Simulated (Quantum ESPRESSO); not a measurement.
# BAs: the gap against the share of exact exchange, part 3 of 3

How does the gap of BAs depend on the share of exact exchange in a hybrid functional?

Quantum ESPRESSO 7.5; DFT PBE, scalar-relativistic, plane waves, PseudoDojo norm-conserving pseudopotentials, table sr-pbe-0.4.1-standard (the session's first sound run).

So far. Step 7 (Hybrid run, α = 0.2): At α = 0.2 the gap is 2.000 eV, +185 meV from α = 0.15.

**8. Hybrid run, α = 0.25**

Level of this step: DFT HSE-type hybrid, scalar-relativistic, plane waves, PseudoDojo norm-conserving pseudopotentials, table sr-pbe-0.4.1-standard (Quantum ESPRESSO).

The geometry of step 7 again, with the exact exchange changed.

Input file scf.in:

```
 &control
    calculation='scf',
    prefix='x',
    outdir='./tmp',
    pseudo_dir='./pseudo',
    tprnfor=.false.,
    tstress=.false.,
 /
 &system
    ibrav=0,
    nat=2,
    ntyp=2,
    ecutwfc=84.0,
    input_dft='hse',
    occupations='fixed',
    nbnd=11,
    nqx1=3,
    nqx2=3,
    nqx3=3,
    ecutfock=126,
    exx_fraction=0.25,
 /
 &electrons
    conv_thr=1.0d-08,
    mixing_beta=0.7,
    electron_maxstep=100,
 /
ATOMIC_SPECIES
 B      10.8100  B.upf
 As     74.9216  As.upf
CELL_PARAMETERS angstrom
     0.000000000    2.388500000    2.388500000
     2.388500000    0.000000000    2.388500000
     2.388500000    2.388500000    0.000000000
ATOMIC_POSITIONS crystal
 B      0.000000000   0.000000000   0.000000000
 As     0.750000000   0.750000000   0.750000000
K_POINTS automatic
 6 6 6 0 0 0
```

Launch:

```bash
$ OMP_NUM_THREADS=1 mpirun -n 8 pw.x -nk 8 -in scf.in > scf.out
```

The log of the run:

```text
[banner, memory and clock lines left out]
Program PWSCF v.7.5

     IMPORTANT: XC functional enforced from input :
     Exchange-correlation= HSE
                           (   1   4  12   4   0   0   0)
     EXX-fraction              =        0.25
     Any further DFT definition will be discarded
     Please, verify this is what you really want

     EXX fraction changed:   0.25
     Message from routine setup :
     BEWARE: nonlinear core correction is not consistent with hybrid XC
[...]
estimated scf accuracy    <          3.0E-09 Ry

     convergence has been achieved in   1 iterations

     Using ACE for calculation of exact exchange
     ACE projected onto    11 (nbndproj) and applied to    11 (nbnd) bands

!!   total energy              =    -211.20060106 Ry
     Harris-Foulkes estimate   =    -211.20060106 Ry
     est. exchange err (dexx)  =          4.2E-09 Ry
     - averaged Fock potential =       8.33854151 Ry
     + Fock energy (ACE)       =      -4.16927501 Ry

     EXX self-consistency reached

     XML data file, charge density, pseudopotentials, collected wavefunctions
```

Wall time 29 s (8 MPI ranks of Arm Neoverse V1, shared host); peak memory 0.5 GiB.

At α = 0.25 the gap is 2.190 eV, +190 meV from α = 0.2.

**9. Hybrid run, α = 0.3**

The geometry of step 8 again, with the exact exchange changed.

Changes to scf.in since step 8:

```diff
@@ -20,3 +20,3 @@
     ecutfock=126,
-    exx_fraction=0.25,
+    exx_fraction=0.3,
  /
```

The log of the run:

```text
[banner, memory and clock lines left out]
Program PWSCF v.7.5

     IMPORTANT: XC functional enforced from input :
     Exchange-correlation= HSE
                           (   1   4  12   4   0   0   0)
     EXX-fraction              =        0.25
     Any further DFT definition will be discarded
     Please, verify this is what you really want

     EXX fraction changed:   0.30
     Message from routine setup :
     BEWARE: nonlinear core correction is not consistent with hybrid XC
[...]
convergence has been achieved in   1 iterations

     Using ACE for calculation of exact exchange
     ACE projected onto    11 (nbndproj) and applied to    11 (nbnd) bands
     BEWARE: negative dexx:  -0.259E-09

!!   total energy              =    -209.84153341 Ry
     Harris-Foulkes estimate   =    -209.84153341 Ry
     est. exchange err (dexx)  =          2.6E-10 Ry
     - averaged Fock potential =      10.00093728 Ry
     + Fock energy (ACE)       =      -5.00047126 Ry

     EXX self-consistency reached

     XML data file, charge density, pseudopotentials, collected wavefunctions
```

Run time: 35 s. Hardware: 8 MPI ranks; peak memory 0.5 GiB; 4.6 min of CPU time.

At α = 0.3 the gap is 2.384 eV, +194 meV from α = 0.25.

**10. Hybrid run, α = 0.35**

Against step 9, at the same geometry, the exact exchange changes.

Changes to scf.in since step 9:

```diff
@@ -20,3 +20,3 @@
     ecutfock=126,
-    exx_fraction=0.3,
+    exx_fraction=0.35,
  /
```

The log of the run:

```text
[banner, memory and clock lines left out]
Program PWSCF v.7.5

     IMPORTANT: XC functional enforced from input :
     Exchange-correlation= HSE
                           (   1   4  12   4   0   0   0)
     EXX-fraction              =        0.25
     Any further DFT definition will be discarded
     Please, verify this is what you really want

     EXX fraction changed:   0.35
     Message from routine setup :
     BEWARE: nonlinear core correction is not consistent with hybrid XC
[...]
estimated scf accuracy    <          3.3E-10 Ry

     convergence has been achieved in   1 iterations

     Using ACE for calculation of exact exchange
     ACE projected onto    11 (nbndproj) and applied to    11 (nbnd) bands

!!   total energy              =    -208.48393081 Ry
     Harris-Foulkes estimate   =    -208.48393081 Ry
     est. exchange err (dexx)  =          3.1E-11 Ry
     - averaged Fock potential =      11.66163861 Ry
     + Fock energy (ACE)       =      -5.83082143 Ry

     EXX self-consistency reached

     XML data file, charge density, pseudopotentials, collected wavefunctions
```

It took 38 s on 8 MPI ranks; peak memory 0.5 GiB; 5.1 min of CPU time.

At α = 0.35 the gap is 2.584 eV, +199 meV from α = 0.3.

**11. Hybrid run, α = 0.4**

The geometry of step 10 again, with the exact exchange changed.

Changes to scf.in since step 10:

```diff
@@ -20,3 +20,3 @@
     ecutfock=126,
-    exx_fraction=0.35,
+    exx_fraction=0.4,
  /
```

The log of the run:

```text
[banner, memory and clock lines left out]
Program PWSCF v.7.5

     IMPORTANT: XC functional enforced from input :
     Exchange-correlation= HSE
                           (   1   4  12   4   0   0   0)
     EXX-fraction              =        0.25
     Any further DFT definition will be discarded
     Please, verify this is what you really want

     EXX fraction changed:   0.40
     Message from routine setup :
     BEWARE: nonlinear core correction is not consistent with hybrid XC
[...]
convergence has been achieved in   1 iterations

     Using ACE for calculation of exact exchange
     ACE projected onto    11 (nbndproj) and applied to    11 (nbnd) bands
     BEWARE: negative dexx:  -0.331E-09

!!   total energy              =    -207.12780342 Ry
     Harris-Foulkes estimate   =    -207.12780342 Ry
     est. exchange err (dexx)  =          3.3E-10 Ry
     - averaged Fock potential =      13.32068705 Ry
     + Fock energy (ACE)       =      -6.66034567 Ry

     EXX self-consistency reached

     XML data file, charge density, pseudopotentials, collected wavefunctions
```

Elapsed: 41 s, on 8 MPI ranks; peak memory 0.5 GiB.

At α = 0.4 the gap is 2.788 eV, +204 meV from α = 0.35.

**12. Hybrid run, α = 0.45**

Against step 11, at the same geometry, the exact exchange changes.

Changes to scf.in since step 11:

```diff
@@ -20,3 +20,3 @@
     ecutfock=126,
-    exx_fraction=0.4,
+    exx_fraction=0.45,
  /
```

The log of the run:

```text
[banner, memory and clock lines left out]
Program PWSCF v.7.5

     IMPORTANT: XC functional enforced from input :
     Exchange-correlation= HSE
                           (   1   4  12   4   0   0   0)
     EXX-fraction              =        0.25
     Any further DFT definition will be discarded
     Please, verify this is what you really want

     EXX fraction changed:   0.45
     Message from routine setup :
     BEWARE: nonlinear core correction is not consistent with hybrid XC
[...]
estimated scf accuracy    <          8.5E-10 Ry

     convergence has been achieved in   1 iterations

     Using ACE for calculation of exact exchange
     ACE projected onto    11 (nbndproj) and applied to    11 (nbnd) bands

!!   total energy              =    -205.77316196 Ry
     Harris-Foulkes estimate   =    -205.77316196 Ry
     est. exchange err (dexx)  =          8.3E-09 Ry
     - averaged Fock potential =      14.97812179 Ry
     + Fock energy (ACE)       =      -7.48906581 Ry

     EXX self-consistency reached

     XML data file, charge density, pseudopotentials, collected wavefunctions
```

Run time: 39 s. Hardware: 8 MPI ranks; peak memory 0.5 GiB; 5.1 min of CPU time.

At α = 0.45 the gap is 2.997 eV, +209 meV from α = 0.4.

**13. Results**

```json
{
 "α = 0.01": "gap 1.325 eV",
 "α = 0.05": "gap 1.461 eV",
 "α = 0.1": "gap 1.636 eV",
 "α = 0.15": "gap 1.816 eV",
 "α = 0.2": "gap 2.000 eV",
 "α = 0.25": "gap 2.190 eV",
 "α = 0.3": "gap 2.384 eV",
 "α = 0.35": "gap 2.584 eV",
 "α = 0.4": "gap 2.788 eV",
 "α = 0.45": "gap 2.997 eV"
}
```

**Reading.** The gap grows almost linearly with the share α of exact exchange: E_g = 1.26 eV + 3.80 eV · α, with a largest miss of 29 meV. The exchange is screened beyond 1/ω with ω = 0.106 per bohr, so only its short-range part is mixed in. The gap is read on the 6×6×6 mesh, with exchange summed on 3×3×3 points; an extremum off the mesh would lower it, and a coarse exchange sum shifts gap and slope. Total energies of these runs are not comparable with the semilocal one. The pseudopotentials and their core corrections were made with PBE. Spin–orbit coupling is left out.

[Launcher and loader lines and one remark on files are left out of these logs.]

[Logs are printed without paths, hosts, clocks, repeated set-up lines and the standing remarks that a program may print on its own settings, such as how far it seeks lower states.]

[Hosts, paths, dates, database ids (printed as entryN), source tags and the programs' standing remarks are cut or masked in the printed files.]
